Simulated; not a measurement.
# B_i (void) in C (Fd-3m), charge +1

Wanted: the geometry of B_i (void) at charge +1 in C (Fd-3m), and the states that it brings. We take a cell of 128 host atoms with 1 B put in.

Calculated with an electronic-structure code; plane-wave PAW DFT, PBEsol; relaxation and single points of a defect supercell at fixed charge in a uniform background.

## (1) Starting point

The cell holds 129 atoms: 128 C and 1 B. Cell: a = 10.052 Å, b = 10.052 Å, c = 10.052 Å, α = 60.0°, β = 60.0°, γ = 60.0°. It derives from C (space group Fd-3m). Nearest the centre at fractional (0.188, 0.688, 0.688): B129 at 0.00 Å, C61 at 1.54 Å, C55 at 1.54 Å, C31 at 1.54 Å, C63 at 1.54 Å, C54 at 1.78 Å, C56 at 1.78 Å, C62 at 1.78 Å. The cell carries charge +1.

The host's dielectric constants go in as inputs: 5.87 for the electrons alone, 5.87 with the ions, from a response run on this crystal (DFPT, PBEsol) at that run's own cell.

The cell's shortest repeat is 10.1 Å.

## (2) Relaxing the atoms, PBEsol

Each atom starts 0.05 Å or so off its site in a random direction: a symmetric start keeps its symmetry, and would miss off-centre moves and Jahn–Teller distortions. Forces are taken at one point at (¼, ¼, ¼). The cell holds 1 electron fewer than the neutral one, with a uniform background that keeps it neutral on the whole.

qp1.relax/input.yaml reads:

```yaml
crystal:
  lattice:
    - [0.0, 1.77688093, 1.77688093]
    - [1.77688093, 0.0, 1.77688093]
    - [1.77688093, 1.77688093, 0.0]
  atoms:
    - { symbol: C, position: [0.0, 0.0, 0.0] }
    - { symbol: C, position: [0.25, 0.25, 0.25] }
  supercell: [4, 4, 4]
  defects: [{ interstitial: { symbol: B, position: [0.1875, 0.6875, 0.6875] } }]
total_charge: 1
basis:
  ecutwfc: 420
  xc_grid: 2
hamiltonian:
  xc: pbesol
  pseudopotentials: { kind: paw, paw: { folder: soft_1 }, xc_functional: pbe }
kpoints:
  mp_grid: { grid: [1, 1, 1], shift: [0.25, 0.25, 0.25] }
scf:
  occupations: { method: fixed }
  max_iter: 60
output:
  forces: true
  charged_corrections: { epsilon: 5.87, static_epsilon: 5.87 }
relax:
  f_tol: 0.02
  max_steps: 80
  random_displacement: { amplitude: 0.05, seed: 9367 }
checkpoint:
  write: "../qp1.relax.run"
  compress: false
  write_wavefunctions: true
  write_every: 100000
```

Run with:

```bash
dft run input.yaml --threads 4 --pin off --max-ram 7536MiB --backend cpu --events-out ev --progress --plain --runs-dir out
```

Numbers of over 12 decimals in the logs are rounded to 6 here.

The program printed:

```text
[... repeated set-up lines and file paths are left out, and long positions are rounded to six places ...]
Engine: dft, aarch64-unknown-linux-gnu
Pseudopotentials: kind: paw
Pseudopotential: C, paw, valence charge 4, recommended cutoff 420 eV (normal), soft_1/C.paw
Pseudopotential: B, paw, valence charge 3, recommended cutoff 420 eV (normal), soft_1/B.paw
Functional definition: PBEsol
  exchange = pbesol_x
  correlation = pbesol_c
Crystal: 129 atoms, lattice volume = 718.100 Å³
Basis set: ecut = 420 eV, 14163 PW (Γ), exchange–correlation on 144×144×144 points (8 copies of the dense FFT grid, shifted against one another)
Bands: 386, of which v1, the nominal top of the filled ones, is band 257 counted from 1 (256 counted from 0)
Symmetry: 1 space group operations
k-points: 1
Non-local potential: C, projectors of the file, l = 0: 2, l = 1: 2, l = 2: 1
Non-local potential: B, projectors of the file, l = 0: 2, l = 1: 2, l = 2: 1
PAW form: soft (Blöchl's): semilocal exchange-correlation on the pseudo side does not see the compensation charge
PAW frozen core: C, regenerated for the run's functional, and the local potential with it (the file was generated under x = pbe(κ = 0.804, μ = 0.219515), c = pbe(β = 0.066725))
PAW frozen core: B, regenerated for the run's functional, and the local potential with it (the file was generated under x = pbe(κ = 0.804, μ = 0.219515), c = pbe(β = 0.066725))
PAW one-centre angular grid: C, 110 points (default); XC on 64 Gauss nodes
PAW one-centre angular grid: B, 110 points (default); XC on 64 Gauss nodes
Initial density: superposition of atomic densities (chi_scale 0.1, normalization cell, long waves kept (reshape's long-wave potential 0.12 eV rms))
Initial wavefunctions: pseudopotential atomic-orbital guess
Functional: x = pbesol(κ = 0.804, μ = 0.123457), c = pbesol(β = 0.046)
SCF iter   1: F=—  HF=-31752.296918 eV  |F-HF|=—  |Δ(HF+E_count)|=         —  Δρ=1.40e-1  dr2=1.00e2  ethr=3.10e-3  ⟨swp⟩=4.0  Hψ=1310  notcnv=0  defer=124
preconditioner: auto → Resta (q_TF=auto, 2.580 Å⁻¹)  ε∞=4.3  [insulator: Δε(μ)=0.481 eV  Ē_g=17.218 eV  n_scr=180 (ndim 8)  ℏωp=31.4 eV  f_vac=0.000  ε∞_Penn≈4.3]
SCF iter   2: F=—  HF=-31724.914284 eV  |F-HF|=—  |Δ(HF+E_count)|=    2.74e1  Δρ=7.62e-2  dr2=3.03e1  ethr=3.10e-3  ⟨swp⟩=2.0  Hψ=659  notcnv=0  defer=121
SCF iter   3: F=—  HF=-31713.275731 eV  |F-HF|=—  |Δ(HF+E_count)|=    1.16e1  Δρ=8.93e-3  dr2=7.76e-1  ethr=3.10e-3  ⟨swp⟩=2.0  Hψ=530  notcnv=0  defer=125
SCF iter   4: F=—  HF=-31713.288935 eV  |F-HF|=—  |Δ(HF+E_count)|=   1.32e-2  Δρ=5.13e-3  dr2=3.12e-1  ethr=1.51e-4  ⟨swp⟩=3.0  Hψ=437  notcnv=0  defer=127
SCF iter   5: F=—  HF=-31713.293034 eV  |F-HF|=—  |Δ(HF+E_count)|=   4.10e-3  Δρ=2.01e-3  dr2=3.68e-2  ethr=6.07e-5  ⟨swp⟩=3.0  Hψ=314  notcnv=0  defer=127
SCF iter   6: F=—  HF=-31713.292563 eV  |F-HF|=—  |Δ(HF+E_count)|=   4.71e-4  Δρ=6.91e-4  dr2=3.06e-3  ethr=7.15e-6  ⟨swp⟩=3.0  Hψ=406  notcnv=0  defer=127
SCF iter   7: F=—  HF=-31713.292462 eV  |F-HF|=—  |Δ(HF+E_count)|=   1.01e-4  Δρ=1.58e-4  dr2=1.48e-4  ethr=5.96e-7  ⟨swp⟩=2.0  Hψ=542  notcnv=0  defer=127
SCF iter   8: F=-31713.292542 eV  HF=-31713.292544 eV  |F-HF|=1.78e-6  |Δ(HF+E_count)|=   8.24e-5  Δρ=3.82e-5  dr2=9.22e-6  ethr=1.95e-9  ⟨swp⟩=3.0  Hψ=1170  notcnv=0
SCF 1 converged in 8 iterations: F = -31713.292542 eV  dr2 = 9.22e-6
  greatest PAW one-centre occupation: 0.684 electrons in one spin orbital (limit 2), on the B atom at site 128 (counted from 0), in its partial waves of l = 0
relax step   1: F+E_penalty+E_count = -31713.29254250 eV  Δ(F+E_penalty+E_count) = +0.000e0 eV  max|allowed force component| = 4.935e0 eV/Å  Δτ_max = 0.0000 Å  (8 SCF iters, dr2 threshold 1.00e-5 eV, accepted)
[... the SCF cycles and remarks between the steps are left out from here to the last step ...]
relax step   2: F+E_penalty+E_count = -31719.59792149 eV  Δ(F+E_penalty+E_count) = -6.305e0 eV  max|allowed force component| = 2.966e0 eV/Å  Δτ_max = 0.0832 Å  (6 SCF iters, dr2 threshold 1.00e-4 eV, accepted)
relax step   3: F+E_penalty+E_count = -31721.36183397 eV  Δ(F+E_penalty+E_count) = -1.764e0 eV  max|allowed force component| = 2.418e0 eV/Å  Δτ_max = 0.2000 Å  (6 SCF iters, dr2 threshold 1.00e-4 eV, accepted)
relax step   4: F+E_penalty+E_count = -31722.79324387 eV  Δ(F+E_penalty+E_count) = -1.431e0 eV  max|allowed force component| = 2.707e0 eV/Å  Δτ_max = 0.2000 Å  (6 SCF iters, dr2 threshold 1.00e-4 eV, accepted)
relax step   5: F+E_penalty+E_count = -31723.74516763 eV  Δ(F+E_penalty+E_count) = -9.519e-1 eV  max|allowed force component| = 3.278e0 eV/Å  Δτ_max = 0.1959 Å  (6 SCF iters, dr2 threshold 1.00e-4 eV, accepted)
relax step   6: F+E_penalty+E_count = -31724.83346309 eV  Δ(F+E_penalty+E_count) = -1.088e0 eV  max|allowed force component| = 1.257e0 eV/Å  Δτ_max = 0.2000 Å  (5 SCF iters, dr2 threshold 1.00e-4 eV, accepted)
relax step   7: F+E_penalty+E_count = -31725.30920850 eV  Δ(F+E_penalty+E_count) = -4.757e-1 eV  max|allowed force component| = 1.179e0 eV/Å  Δτ_max = 0.2000 Å  (5 SCF iters, dr2 threshold 1.00e-4 eV, accepted)
relax step   8: F+E_penalty+E_count = -31725.45872148 eV  Δ(F+E_penalty+E_count) = -1.495e-1 eV  max|allowed force component| = 6.243e-1 eV/Å  Δτ_max = 0.2000 Å  (5 SCF iters, dr2 threshold 1.00e-4 eV, accepted)
relax step   9: F+E_penalty+E_count = -31725.49978332 eV  Δ(F+E_penalty+E_count) = -4.106e-2 eV  max|allowed force component| = 5.713e-1 eV/Å  Δτ_max = 0.0648 Å  (5 SCF iters, dr2 threshold 1.00e-4 eV, accepted)
relax step  10: F+E_penalty+E_count = -31725.49313921 eV  Δ(F+E_penalty+E_count) = +6.644e-3 eV  max|allowed force component| = 1.063e0 eV/Å  Δτ_max = 0.2000 Å  (5 SCF iters, dr2 threshold 9.15e-5 eV, rejected (line search))
relax step  11: F+E_penalty+E_count = -31725.56203382 eV  Δ(F+E_penalty+E_count) = -6.225e-2 eV  max|allowed force component| = 9.122e-1 eV/Å  Δτ_max = 0.0977 Å  (7 SCF iters, accepted)
relax step  12: F+E_penalty+E_count = -31725.55116079 eV  Δ(F+E_penalty+E_count) = +1.087e-2 eV  max|allowed force component| = 2.161e0 eV/Å  Δτ_max = 0.0994 Å  (5 SCF iters, dr2 threshold 1.00e-4 eV, rejected (line search))
relax step  13: F+E_penalty+E_count = -31725.60390923 eV  Δ(F+E_penalty+E_count) = -4.188e-2 eV  max|allowed force component| = 5.404e-1 eV/Å  Δτ_max = 0.0476 Å  (6 SCF iters, accepted)
relax step  14: F+E_penalty+E_count = -31725.63419804 eV  Δ(F+E_penalty+E_count) = -3.029e-2 eV  max|allowed force component| = 6.329e-1 eV/Å  Δτ_max = 0.0500 Å  (4 SCF iters, dr2 threshold 1.00e-4 eV, accepted)
relax step  15: F+E_penalty+E_count = -31725.69738798 eV  Δ(F+E_penalty+E_count) = -6.319e-2 eV  max|allowed force component| = 8.353e-1 eV/Å  Δτ_max = 0.0736 Å  (5 SCF iters, dr2 threshold 1.00e-4 eV, accepted)
relax step  16: F+E_penalty+E_count = -31725.80902099 eV  Δ(F+E_penalty+E_count) = -1.116e-1 eV  max|allowed force component| = 1.074e0 eV/Å  Δτ_max = 0.1125 Å  (5 SCF iters, dr2 threshold 1.00e-4 eV, accepted)
relax step  17: F+E_penalty+E_count = -31725.92301175 eV  Δ(F+E_penalty+E_count) = -1.140e-1 eV  max|allowed force component| = 1.154e0 eV/Å  Δτ_max = 0.1145 Å  (5 SCF iters, dr2 threshold 1.00e-4 eV, accepted)
relax step  18: F+E_penalty+E_count = -31725.97093525 eV  Δ(F+E_penalty+E_count) = -4.792e-2 eV  max|allowed force component| = 2.255e-1 eV/Å  Δτ_max = 0.0471 Å  (4 SCF iters, dr2 threshold 1.00e-4 eV, accepted)
relax step  19: F+E_penalty+E_count = -31725.97065488 eV  Δ(F+E_penalty+E_count) = +2.804e-4 eV  max|allowed force component| = 4.083e-1 eV/Å  Δτ_max = 0.0223 Å  (4 SCF iters, dr2 threshold 3.18e-6 eV, rejected (line search))
relax step  20: F+E_penalty+E_count = -31725.97669646 eV  Δ(F+E_penalty+E_count) = -5.761e-3 eV  max|allowed force component| = 2.079e-1 eV/Å  Δτ_max = 0.0111 Å  (5 SCF iters, accepted)
relax step  21: F+E_penalty+E_count = -31725.97707658 eV  Δ(F+E_penalty+E_count) = -3.801e-4 eV  max|allowed force component| = 4.334e-2 eV/Å  Δτ_max = 0.0057 Å  (4 SCF iters, dr2 threshold 2.70e-6 eV, accepted)
relax step  22: F+E_penalty+E_count = -31725.97682879 eV  Δ(F+E_penalty+E_count) = +2.478e-4 eV  max|allowed force component| = 4.321e-2 eV/Å  Δτ_max = 0.0051 Å  (5 SCF iters, rejected (line search))
SCF iter   1: F=—  HF=-31725.978072 eV  |F-HF|=—  |Δ(HF+E_count)|=         —  Δρ=2.44e-4  dr2=3.40e-4  ethr=6.61e-7  ⟨swp⟩=5.0  Hψ=730  notcnv=0  defer=127
SCF iter   2: F=—  HF=-31725.977977 eV  |F-HF|=—  |Δ(HF+E_count)|=   9.53e-5  Δρ=1.10e-4  dr2=4.17e-5  ethr=6.62e-8  ⟨swp⟩=2.0  Hψ=441  notcnv=0  defer=123
SCF iter   3: F=—  HF=-31725.977271 eV  |F-HF|=—  |Δ(HF+E_count)|=   7.06e-4  Δρ=2.84e-5  dr2=2.64e-6  ethr=8.11e-9  ⟨swp⟩=2.0  Hψ=428  notcnv=0  defer=121
SCF iter   4: F=-31725.977270 eV  HF=-31725.977270 eV  |F-HF|=1.47e-8  |Δ(HF+E_count)|=   4.76e-7  Δρ=3.72e-6  dr2=6.42e-8  ethr=1.95e-11  ⟨swp⟩=3.0  Hψ=1219  notcnv=0
SCF 23 converged in 4 iterations: F = -31725.977270 eV  dr2 = 6.42e-8
relax step  23: F+E_penalty+E_count = -31725.97727048 eV  Δ(F+E_penalty+E_count) = -1.939e-4 eV  max|allowed force component| = 9.238e-3 eV/Å  Δτ_max = 0.0025 Å  (4 SCF iters, accepted)
NSCF: frozen V_eff on 1 k-points
the band table was solved once a step of the walk had ended and its energy, with any forces and stress, was formed, with the checks that follow a solve (1781 applications of the Hamiltonian). They found nothing against the state; [...]
SCF converged after 4 iterations
Free energy (F): -31725.977270 eV
Harris-Foulkes:  -31725.977270 eV  (|F-HF|=1.47e-8)
Internal energy: -31725.977270 eV  (E = F + TS)
E sigma→0 (E₀):  -31725.977270 eV
Fermi energy:    13.464547 eV
--- Per-component energies (eV) ---
  E_band       = 2338.926602
  E_kinetic    = 11606.397845
  E_local      = -6998.588560  (includes V_loc(G=0)·N_el)
  E_nonlocal   = 2953.333503
  E_hartree    = 1674.846839
  E_xc         = -6107.238823
  E_vxc        = -7564.234918  (∫ρ·V_xc dr)
  E_paw        = -12377.685438  (= ΣΔE_a)
  E_vpaw       = -1007.677162  (= ΣTr[D̂ρ^β])
  E_aug_tail   = 0.002616  (compensation charges beyond the density's cutoff)
  E_ewald      = -22479.760826
  E_core_change = 2.715573  (= ΣΔE_core)
  E_smearing   = -0.000000  (= −TS)
  E_closure    = -0.000000  (closes the sum)
  E_deformation_potential = 21.997473  (in the stress; not in F)
  Σ components = -31725.977270   (vs F -31725.977270, Δ=0.00e0)
--- Forces (eV/Å), atoms counted from 1 ---
  atom   1  C      0.00042856     0.00049046    -0.00055932
  atom   2  C      0.00012507    -0.00072303     0.00016290
  [... 27 atoms left out ...]
  atom  30  C      0.00062479     0.00214255    -0.00089343
  atom  31  C      0.00084503     0.00096100    -0.00224552
  atom  32  C      0.00327263    -0.00026004    -0.00283667
  [... 21 atoms left out ...]
  atom  54  C      0.00092534     0.00091812    -0.00241931
  atom  55  C      0.00118017    -0.00120049    -0.00124111
  atom  56  C      0.00305231    -0.00002777     0.00155431
  [... 4 atoms left out ...]
  atom  61  C      0.00006628     0.00088093     0.00011300
  atom  62  C      0.00288600    -0.00116214     0.00128677
  atom  63  C     -0.00129143     0.00020272     0.00405252
  [... 65 atoms left out ...]
  atom 129  B     -0.00324203    -0.00004758    -0.00923782
  max |Σ_I F_I| component: 1.77e-4 eV/Å
--- Charged-cell corrections in eV (Makov–Payne, q = +1.000 e, ε = 5.870) ---
  F (periodic)     = -31725.977270  (uncorrected; the corrections below are reported, never added to it)
  E_corr1          = +0.395605  (monopole, q²α_M/2εL)
  F Makov-Payne    = -31725.581666  (F + E_corr1; no measured alignment; for a localised charge, not one spread in a band: unchecked)
  no potential alignment in this run, which stands beside a crystal: run the host's input off dft write-host-input, and read the two finished runs by dft place-levels (neither reads a slab, a wire or a sheet, whose cell leaves a vacuum)
--- Band table (eV) ---
  k-point 0: bands = ["-8.0431", "-7.1955", "-6.7346", "-6.5613", [... 378 left out ...] "24.4845", "24.5754", "24.5961", "24.6058"]
--- Relaxed structure (23 steps of the walk, 19 accepted, 0 SCFs on fresh bases) ---
  F+E_penalty+E_count = -31725.97727048 eV   max|allowed force component| = 9.238e-3 eV/Å
  atoms:
    - { symbol: C, position: [-0.000596, -0.000890, -0.000459] }
    - { symbol: C, position: [0.061863, 0.061262, 0.062549] }
    [... 27 atoms left out ...]
    - { symbol: C, position: [0.061214, 0.812102, 0.563942] }
    - { symbol: C, position: [-0.009605, 0.747967, 0.751887] }
    - { symbol: C, position: [0.034059, 0.814459, 0.825490] }
    [... 21 atoms left out ...]
    - { symbol: C, position: [0.312161, 0.561156, 0.563943] }
    - { symbol: C, position: [0.248027, 0.490327, 0.751893] }
    - { symbol: C, position: [0.314503, 0.534001, 0.825495] }
    [... 4 atoms left out ...]
    - { symbol: C, position: [0.249754, 0.749694, 0.501768] }
    - { symbol: C, position: [0.324589, 0.824512, 0.542894] }
    - { symbol: C, position: [0.293262, 0.793209, 0.705447] }
    [... 65 atoms left out ...]
    - { symbol: B, position: [0.199783, 0.699741, 0.798570] }
```

Elapsed: 5.4 min, on 4 threads of Arm Neoverse V1, shared host; peak memory 1.9 GiB.

The steps of the relaxation (22 of 23):

| step | energy less that of the first step (eV) | largest force component (eV/Å) |
| --- | --- | --- |
| 1 | 0.0000 | 4.9350 |
| 2 | -6.3054 | 2.9656 |
| 3 | -8.0693 | 2.4183 |
| 4 | -9.5007 | 2.7070 |
| 5 | -10.4526 | 3.2777 |
| 6 | -11.5409 | 1.2573 |
| 7 | -12.0167 | 1.1789 |
| 8 | -12.1662 | 0.6243 |
| 9 | -12.2072 | 0.5713 |
| 10 | -12.2006 | 1.0631 |
| 11 | -12.2695 | 0.9122 |
| 13 | -12.3114 | 0.5404 |
| 14 | -12.3417 | 0.6329 |
| 15 | -12.4048 | 0.8353 |
| 16 | -12.5165 | 1.0741 |
| 17 | -12.6305 | 1.1543 |
| 18 | -12.6784 | 0.2255 |
| 19 | -12.6781 | 0.4083 |
| 20 | -12.6842 | 0.2079 |
| 21 | -12.6845 | 0.0433 |
| 22 | -12.6843 | 0.0432 |
| 23 | -12.6847 | 0.0092 |

Relaxation steps 10, 12, 19, 22 were tried and not accepted.

The atoms that moved most (Å, from the sites as typed, ahead of the random displacement, the mean shift of all atoms taken out):

| atom | dx | dy | dz | length |
| --- | --- | --- | --- | --- |
| B129 | 0.875 | 0.875 | 0.179 | 1.251 |
| C63 | -0.010 | -0.011 | 0.619 | 0.619 |
| C56 | -0.111 | 0.105 | -0.184 | 0.239 |
| C32 | 0.105 | -0.111 | -0.184 | 0.239 |
| C62 | -0.055 | -0.055 | 0.176 | 0.192 |
| C64 | 0.038 | 0.039 | 0.165 | 0.173 |
| C55 | -0.056 | -0.002 | -0.078 | 0.096 |
| C31 | -0.002 | -0.056 | -0.078 | 0.096 |

The largest force component ends at 0.0092 eV/Å, within the tolerance of 0.02 eV/Å. The energy fell by 12.68 eV, counted from the randomly displaced start.

Neighbours of B129 at the end:

| atom | distance (Å) |
| --- | --- |
| C63 | 1.329 |
| C32 | 1.455 |
| C56 | 1.456 |
| C31 | 2.151 |
| C55 | 2.151 |
| C25 | 2.164 |
| C49 | 2.165 |
| C64 | 2.208 |
| C62 | 2.209 |

Among the bonds that opened: C63–C32 1.54 to 2.20 Å; C63–C56 1.54 to 2.20 Å.

(Part 1 of 2 ends here.)

[Logs are printed without paths, hosts, clocks, repeated set-up lines and the standing remarks that a program may print on its own settings, such as how far it seeks lower states.]

[Hosts, paths, dates, database ids (printed as entryN), source tags and the programs' standing remarks are cut or masked in the printed files.]

[A defect's name tells the site on which it was built; relaxed atoms can leave that site.]

[For some hosts the program warned that the k-mesh of the response run may be too coarse for force constants and the static dielectric constant; such warnings are not shown here.]
